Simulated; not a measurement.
# Na3ScF6 (P2_1/c): Zn_Na, q = 0, part 2 of 2

Aim: the structure, spin and electronic states of Zn_Na in Na3ScF6 (P2_1/c) with charge 0. The model is a cell of 40 host atoms with 1 Na taken out and 1 Zn put in.

Plane-wave PAW DFT, PBEsol; relaxation and single points of a defect supercell.

So far: The structure; Geometry, PBEsol.

## (3) Levels and charges at this geometry

Level of this step: plane-wave PAW DFT, PBEsol; single point of a neutral defect supercell on the structure relaxed with PBEsol; PAW set soft_1.

This run also reports how far each state near the gap is spread, and the spin density at the nuclei.

File q0_M1.point/input.yaml:

```yaml
crystal:
  checkpoint: "../q0_M1.relax.run"
  host: checkpoint
basis:
  ecutwfc: 420
  xc_grid: 2
hamiltonian:
  xc: pbesol
  pseudopotentials: { kind: paw, paw: { folder: soft_1 }, xc_functional: pbe }
kpoints:
  mp_grid: { grid: [1, 1, 1], shift: [0.25, 0.25, 0.25] }
magnetization:
  spin_polarized: true
  initial_magnetization: 1
  spin_locking: { lock_magnetization: hard }
scf:
  occupations: { method: fixed }
  max_iter: 60
output:
  forces: true
  eigenvalues: true
  charged_corrections:
    epsilon: [2.08, 2.06, 2.07]
    static_epsilon: [[12.38, 0.0, -20.88], [0.0, 8.0, 0.0], [-20.88, 0.0, 96.02]]
    defect_position: [0.25, 0.75, 0.5]
  eigenstates: { localisation: true }
  populations: true
  efg: {}
  band_densities: [{ bands: [v1, v1] }, { bands: [c1, c1] }]
  write_density: true
  write_potential: true
  volumetric_format: npy
  elf: true
checkpoint:
  read: "../q0_M1.relax.run"
  write: "../q0_M1.point.run"
  compress: false
  write_wavefunctions: false
  write_every: 100000
```

On the command line:

```console
dft run input.yaml --threads 8 --pin off --max-ram 15073MiB --backend cpu --events-out ev --progress --plain --runs-dir out
```

Numbers of over 12 decimals in the logs are rounded to 6 here.

The program printed:

```text
[...]
crystal.checkpoint: the structure is that of <dir>, a `relax` run, at its step 5: its result, under pbesol at a charge of 0 e; 40 atoms read, 0 with a starting moment; crystal.structure_sha256 for this input is
[...]
Crystal: 40 atoms, lattice volume = 524.773 Å³
Basis set: ecut = 420 eV, 10279 PW (Γ), exchange–correlation on 108×108×144 points (8 copies of the dense FFT grid, shifted against one another)
Bands: 202, of which v1, the nominal top of the filled ones, is band 162 counted from 1 (161 counted from 0)
Symmetry: 1 space group operations
[...]
k-points: 1
[...]
Stability of the state it starts from, as read at its close in the collinear treatment: not read negative (Ritz values of 1 − χ₀K, real part plus size of imaginary part, from 1.1 to 1.3, by its mixing steps under no symmetry); [...]
Starting moments: Σ|m| = 1 μB on 40 of 40 sites; this step starts from the density that it was given
[...]
SCF iter   1: F=—  HF=-47230.624652 eV  |F-HF|=—  |Δ(HF+E_count)|=         —  Δρ=1.10e-6 (↑1.10e-6 ↓1.02e-6)  dr2=2.14e-8  dr2_m=9.21e-11  M=1.000 μB ∫|m|=1.020 μB  β_m=0.30  ethr=2.09e-11  ⟨swp⟩=3.5  Hψ=1003  notcnv=0
[...]
SCF iter   2: F=-47230.624652 eV  HF=-47230.624652 eV  |F-HF|=4.78e-9  |Δ(HF+E_count)|=   1.66e-9  Δρ=6.76e-7 (↑6.76e-7 ↓6.31e-7)  dr2=1.12e-8  dr2_m=4.49e-11  M=1.000 μB ∫|m|=1.020 μB  ethr=6.62e-12  ⟨swp⟩=6.0  Hψ=1859  notcnv=0
SCF 1 converged in 2 iterations: F = -47230.624652 eV  dr2 = 1.12e-8
[...]
SCF converged after 2 iterations
[...]
Magnetization: 1.0000 μB (162.0000 up, 161.0000 down)
Absolute magnetization: 1.0369 μB (∫|ρ↑−ρ↓|, with the PAW one-centre terms)
[...]
Per-site moments (μB) at R_I (Å): [(0.00135218, 0.946168), (0.00057577, 0.943164), (0.000993613, 0.947864), [... 37 left out ...]
Free energy (F): -47230.624652 eV
[...]
Internal energy: -47230.624652 eV  (E = F + TS)
E sigma→0 (E₀):  -47230.624652 eV
Fermi energy:    6.087851 (↑ 6.087851, ↓ 1.074976) eV
[...]
--- Forces (eV/Å), atoms counted from 1 ---
  atom   1  Na    -0.00122384    -0.00134125     0.00263951
  atom   2  Na     0.00341632     0.00198211    -0.00520252
  atom   3  Na     0.00228656     0.00024777    -0.00317807
  [... 1 atom left out ...]
  atom   5  Na     0.00231054     0.00030523     0.00074632
  [... 5 atoms left out ...]
  atom  11  Zn    -0.00423180     0.00230375    -0.00814989
  [... 5 atoms left out ...]
  atom  17  F      0.00054745    -0.00126256     0.00229484
  [... 3 atoms left out ...]
  atom  21  F      0.00095337     0.00144457    -0.00268677
  [... 3 atoms left out ...]
  atom  25  F     -0.00517851    -0.00036726     0.00319973
  [... 3 atoms left out ...]
  atom  29  F      0.00225541     0.00793003    -0.00283632
  [... 3 atoms left out ...]
  atom  33  F      0.00088580    -0.00071292     0.00312040
  [... 3 atoms left out ...]
  atom  37  F      0.00389478     0.00013627     0.00860881
  [... 3 atoms left out ...]
  max |Σ_I F_I| component: 2.18e-5 eV/Å
--- PAW observables at the nuclei: V_zz in 10²¹ V/m², potentials from the cell's mean, atoms counted from 1 ---
  atom   1  Na V_zz =    -0.853828   η = 0.6077   by run symmetry: allowed
            electrostatic potential = -976.778498 V   contact ρ = 5894.792089 e/Å³   contact ρ_s (e/Å³): all electrons +0.086354, valence +0.083592
  [... 2 lines on atoms farther from the defect left out ...]
  atom   3  Na V_zz =    -0.761487   η = 0.6780   by run symmetry: allowed
[...]
atom   5  Na V_zz =    -0.846258   η = 0.5864   by run symmetry: allowed
[...]
atom  11  Zn V_zz =    -2.172637   η = 0.8748   by run symmetry: allowed
[...]
atom  17  F  V_zz =    +3.419918   η = 0.2337   by run symmetry: allowed
[...]
atom  21  F  V_zz =    +3.324399   η = 0.2331   by run symmetry: allowed
[...]
atom  25  F  V_zz =    +4.011564   η = 0.1119   by run symmetry: allowed
[...]
atom  29  F  V_zz =    +3.968512   η = 0.1219   by run symmetry: allowed
[...]
atom  33  F  V_zz =    +2.975182   η = 0.3143   by run symmetry: allowed
[...]
atom  37  F  V_zz =    +2.583025   η = 0.3980   by run symmetry: allowed
[...]
--- Band table (eV) ---
[...]
--- Löwdin populations: 40 sites ---
  site symbol       q [e]    m [muB]
     0     Na      8.2256     0.0167
     1     Na      8.2128     0.0071
     2     Na      8.2213     0.0131
  [... 1 atom left out ...]
     4     Na      8.2244     0.0154
  [... 5 atoms left out ...]
    10     Zn     11.0020     0.6281
  [... 5 atoms left out ...]
    16      F      7.5849     0.0292
  [... 3 atoms left out ...]
    20      F      7.5840     0.0291
  [... 3 atoms left out ...]
    24      F      7.5810     0.0350
  [... 3 atoms left out ...]
    28      F      7.5802     0.0349
  [... 3 atoms left out ...]
    32      F      7.5885     0.0246
  [... 3 atoms left out ...]
    36      F      7.5833     0.0222
  [... 3 atoms left out ...]
  spilling = 0.002673 (of n_electrons = 323.000000)
--- Band densities, each state counted as filled ---
  window                                       electrons  max residual (eV)  cut levels
  bands: [v1, v1]                    1.000000 + 1.000000             3.1e-5           0
  bands: [c1, c1]                    1.000000 + 1.000000             1.7e-5           0
```

Run time: 12 s. Hardware: 8 threads of Arm Neoverse N1, shared host; peak memory 1.4 GiB; 82 s of CPU time.

States next to the filling edge at the first k-point, on the run's own zero (eigenstates.tsv). The participation number counts the atoms that a state is spread over, of 40; bands count from 0.

```csv
spin,band,energy (eV),occupation,participation,largest share on,share
down,155,0.868,1.00,16.6,F20,0.14
down,156,0.885,1.00,21.7,F24,0.09
down,157,0.919,1.00,14.1,F23,0.15
down,158,0.946,1.00,8.6,F18,0.19
down,159,1.042,1.00,11.6,F21,0.14
down,160,1.075,1.00,12.6,Zn11,0.17
down,161,6.692,0.00,4.4,Zn11,0.45
down,162,8.268,0.00,1.8,Sc13,0.75
down,163,8.293,0.00,2.2,Sc13,0.67
down,164,8.320,0.00,3.3,Sc14,0.48
down,165,8.325,0.00,3.9,Sc16,0.43
up,156,0.876,1.00,18.4,F24,0.11
up,157,0.906,1.00,13.7,F23,0.15
up,158,0.943,1.00,9.1,F18,0.18
up,159,0.985,1.00,10.4,F21,0.16
up,160,1.025,1.00,15.4,F37,0.12
up,161,6.088,1.00,4.1,Zn11,0.46
up,162,8.249,0.00,1.8,Sc13,0.74
up,163,8.268,0.00,2.0,Sc13,0.70
up,164,8.306,0.00,2.0,Sc14,0.70
up,165,8.316,0.00,2.2,Sc16,0.67
up,166,8.335,0.00,5.5,Sc16,0.29
```

Under PBEsol at one point at (¼, ¼, ¼), the highest filled state is spin up, spread over 4 of 40 atoms, and the lowest empty one, 0.60 eV above it, is spin down, spread over 4 of 40 atoms.

Löwdin populations of the atoms near the centre, and their excess over far atoms of the same element, which can also hold differences between inequivalent host sites (the log counts sites from 0):

```csv
atom,distance from the centre (Å),electrons,excess
Zn11,0.03,11.002,-
F25,2.23,7.581,0.000
F29,2.24,7.580,-0.001
F17,2.34,7.585,0.004
F21,2.35,7.584,0.003
F33,2.41,7.588,0.008
F37,2.43,7.583,0.002
Na1,3.22,8.226,0.017
```

The largest moments in the atoms' spheres: Zn11 0.23, F29 0.04, F25 0.04, F21 0.03, F17 0.03, F33 0.03 μB.

Isotropic hyperfine couplings from the contact spin densities (Fermi contact term with core polarisation, no dipolar part), the largest:

```csv
atom,isotope,distance from the centre (Å),contact spin density (e/Å³),A (MHz)
Zn11,67Zn,0.03,46.7,1939.8
F29,19F,2.24,1.27,788.7
F25,19F,2.23,1.25,782.3
F21,19F,2.35,1.00,624.9
F17,19F,2.34,0.999,622.7
F33,19F,2.41,0.857,534.3
F37,19F,2.43,0.795,495.8
Sc13,45Sc,4.02,0.193,31.1
Sc14,45Sc,4.01,0.157,25.2
F36,19F,3.75,0.0397,24.8
```

Spin density in the ab plane at fractional z = 0.500, through the centre, with atoms of Zn and Na and Sc and F within 0.45 Å of it.

Ten even steps from '_' (-0.009 e/Å³) to '@' (0.067 e/Å³), each cell a mean:
```
............::++::............................
....::::--::::................................
....::==####**==--::..........................
....--##@@@@@@@@##--::........................
....==%%**..::##@@++::........................
....==@@==____--@@++::............::::........
..::==%%%%--::++@@==..........................
..::--**@@%%%%@@##--..........................
....::::==**####++::..........................
............::--::::..........................
......::**--..................................
........==--..................................
..............................................
..............................................
..............................................
........::::..................................
..........::::................................
..........::::................................
............::::..............................
..............................................
..............................................
..............................................
............::==..............................
```
Columns run along a (8.1 Å), rows up along b (8.1 Å). Atoms in or near the plane, at fractional coordinates: Zn at (0.25, 0.75), Na at (0.75, 0.25), Sc at (0.25, 0.25), Sc at (0.75, 0.75), F at (0.16, 0.51), F at (0.67, 0.01), F at (0.34, 0.99), F at (0.84, 0.49).

ELF in the ab plane at fractional z = 0.500, through the centre, with atoms of Zn and Na and Sc and F within 0.45 Å of it. It is the smooth field of the valence electrons, not physical close to the nuclei.

Ten even steps from '0' (0.00) to '9' (0.79), each cell a mean:
```
00001699983005999972000
31001246641003788740024
63111111210000233210157
85112111110110025762279
85111001211442167575279
73110000113785166157247
41121001115898257676114
10011111114898215652001
00111111113676201233210
01467521001232004799840
03799972000000016999961
03899984000000026999961
02799973002210014899840
01366520036752000245410
00012441169985001210000
42016776259996026662003
86238437448985046465026
99438437416763046465048
99616886202320015662059
99611332100000000110048
66300256641001454310025
22002799983003899851001
00003899984005999972000
```
Columns run along a (8.1 Å), rows up along b (8.1 Å). Atoms in or near the plane, at fractional coordinates: Zn at (0.25, 0.75), Na at (0.75, 0.25), Sc at (0.25, 0.25), Sc at (0.75, 0.75), F at (0.16, 0.51), F at (0.67, 0.01), F at (0.34, 0.99), F at (0.84, 0.49).

Electrostatic potential energy in the ab plane at fractional z = 0.500, through the centre, with atoms of Zn and Na and Sc and F within 0.45 Å of it. With pseudopotentials it is smooth inside the atoms' cores, unlike the true potential.

Values in eV, 12 rows by 16 columns, each cell a mean:
```
  9   9   9   8   0  -6   5   9   9   8  -6 -18   1   8   9   9
  8   8   5  -6  -8   2   8   9   9   7   1  -9 -11  -1   6   6
  5   7  -9 -44 -49 -24   4   8   7   4 -12 -42 -47 -25   1   2
  9   8  -4 -35 -42 -20   5   7   0   4  -7 -33 -40 -20   1   7
  9   9   7   2   0   5   8   9   8   8   5   0  -4   0   6   8
  9   8 -11 -16   5   9   9   9   9   9   9   7 -17 -23   3   9
  9   8  -9 -17   3   8   9   9   9   9   9   8  -1  -6   7   9
  9   7   1  -9 -11  -1   6   3   5   8   6   1  -1   5   8   9
  6   4 -12 -42 -47 -24   0  -3   0   7   0 -38 -46 -13   6   8
 -8   1  -7 -33 -40 -20   1   7   9   8   3 -25 -36  -8   6   5
  7   8   5   0  -4  -1   6   8   9   9   7   5   5   7   8   9
  9   9   9   7 -13 -23   1   9   9   8  -7 -16   3   9   9   9
```
Columns run along a (8.1 Å; values clipped at the 3rd and 97th percentile), rows up along b (8.1 Å). Atoms in or near the plane, at fractional coordinates: Zn at (0.25, 0.75), Na at (0.75, 0.25), Sc at (0.25, 0.25), Sc at (0.75, 0.75), F at (0.16, 0.51), F at (0.67, 0.01), F at (0.34, 0.99), F at (0.84, 0.49).

## (4) A series in k-mesh

File q0_M1.s0/input.yaml:

```yaml
crystal:
  checkpoint: "../q0_M1.relax.run"
  host: checkpoint
basis:
  ecutwfc: 420
  xc_grid: 2
hamiltonian:
  xc: pbesol
  pseudopotentials: { kind: paw, paw: { folder: soft_1 }, xc_functional: pbe }
kpoints:
  mp_grid: { grid: [1, 1, 1] }
magnetization:
  spin_polarized: true
  initial_magnetization: 1
  spin_locking: { lock_magnetization: hard }
scf:
  occupations: { method: fermi_dirac, width: 0.01 }
  max_iter: 60
output:
  forces: true
  eigenvalues: true
  charged_corrections:
    epsilon: [2.08, 2.06, 2.07]
    static_epsilon: [[12.38, 0.0, -20.88], [0.0, 8.0, 0.0], [-20.88, 0.0, 96.02]]
    defect_position: [0.25, 0.75, 0.5]
checkpoint:
  read: "../q0_M1.relax.run"
  write: "../q0_M1.s0.run"
  compress: false
  write_wavefunctions: false
  write_every: 100000
```

Single points on the same structure, on Arm Neoverse N1, shared host:

```csv
setting,threads,energy less the last (eV),largest force (eV/Å),SCF cycles,time,peak memory (GiB)
1x1x1 Gamma,8,-0.1204,0.156,8,7.2 s,0.98
1x1x1 zone corner,8,0.1344,0.179,8,7.6 s,1.2
2x2x2 Gamma,8,0.0051,0.025,7,39 s,3.9
2x2x2 shifted,8,-0.0047,0.011,6,39 s,3.8
3x3x3 Gamma,8,0.0000,0.016,6,2.1 min,5.0
```

## (5) What came out

```
charge                                                                 : 0
total moment                                                           : 1.00 μB, locked in the input
energy gained in the first finished relaxation of this state as set up : 0.36 eV, from the randomly displaced start
largest displacement from the ideal sites                              : 0.11 Å
neighbours of Zn11                                                     : F 2.23, F 2.24, F 2.34, F 2.35, F 2.39, F 2.46 Å
move of Zn11 off its site                                              : 0.02 Å
highest filled state at the first k-point                              : spin up, spread over 4 of 40 atoms
lowest empty state at the first k-point                                : 0.60 eV above it, spin down, spread over 4 of 40 atoms
largest contact hyperfine coupling                                     : 1940 MHz (67Zn, Zn11)
```

What this shows: At charge 0 the cell relaxes by 0.36 eV from its start (a figure that depends in part on that start) in its first finished relaxation; after the last one (PBEsol) atoms stand up to 0.11 Å from the ideal sites; at the first k-point the highest filled state is spread over 4 of 40 atoms and the lowest empty one lies 0.60 eV above it. The energy fell by 0.356 eV from the randomly displaced start; against the sites as typed, F37 ends farthest off, by 0.11 Å, once the mean shift is taken out. Keep in mind: one k-point off the zone centre stands for the whole zone; the images are only 8.1 Å apart; the static dielectric constant is over ten times the electronic one, which points to a soft mode and may be far too large; PBEsol makes the gap too small and tends to spread out bound carriers.

[Logs are printed without paths, hosts, clocks, repeated set-up lines and the standing remarks that a program may print on its own settings, such as how far it seeks lower states.]

[Hosts, paths, dates, database ids (printed as entryN), source tags and the programs' standing remarks are cut or masked in the printed files.]

[A defect's name tells the site on which it was built; relaxed atoms can leave that site.]

[For some hosts the program warned that the k-mesh of the response run may be too coarse for force constants and the static dielectric constant; such warnings are not shown here.]
